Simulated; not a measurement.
Entries from a set of simulations; values are calculated unless marked as measured.

```xyz
3
Lattice="3.521 0.000 0.000 -1.761 3.049 0.000 0.000 0.000 17.916" Properties=species:S:1:pos:R:3 subject="Monolayer T-ZrS2, strain -3 %: surface electronic structure" method="DFT, PBEsol, plane-wave PAW, scalar-relativistic; PAW set soft_1" program="unnamed code" settings_of_one_run="cutoff 420 eV, 12×12×1 k-mesh, Fermi-Dirac occupations, smearing width 0.02 eV, photon energies (21.2, 60, 1486.7, 2150, 8047.8) eV, gaussian fwhm 0.45 eV, lorentzian fwhm at zero 0.1 eV, lorentzian slope 0.05 eV per eV, sample temperature 77 K, light unpolarised, analyser angle 54.7 deg from the beam (unpolarised) or the polarisation (linear), emission gaussian fwhm 0.2 eV, emission angle 75 deg from the normal, DOS method Gaussian, spectral half width 0.08 eV, supercell matrix ([1, 0, 0], [0, 1, 0], [0, 0, 1]), paw, PAW set soft 1" cost="2 runs, 4 s in all on 4 threads of Intel Xeon Platinum 8375C at 2.90GHz (Ice Lake), shared host (the runs of this entry)" notes="At 1486.7 eV the valence spectrum has its highest listed peaks within 13 eV at 1.3 eV (S 3p), 2.6 eV (mixed, S 3p leading), 3.5 eV (S 3p) and 11.6 eV (S 3s), and the deeper Zr 4p line at 26.8 eV is higher still (without the spin–orbit splitting that a measurement shows). The affinity uses the Kohn–Sham gap, which is too small, so the true affinity is lower and the true ionisation potential usually higher." ionisation_potential="6.13 eV" electron_affinity_kohn_sham="5.49 eV"
S     0.000    2.033   10.452
Zr    0.000    0.000    8.958
S     1.761    1.016    7.463
```

[Logs are printed without paths, hosts, clocks, repeated set-up lines and the standing remarks that a program may print on its own settings, such as how far it seeks lower states.]

[Hosts, paths, dates, database ids (printed as entryN), source tags and the programs' standing remarks are cut or masked in the printed files.]

[Maps of the electrostatic potential energy from the program leave out the sawtooth potential of an applied field or a dipole correction, so their vacuum need not be flat; work functions include it.]
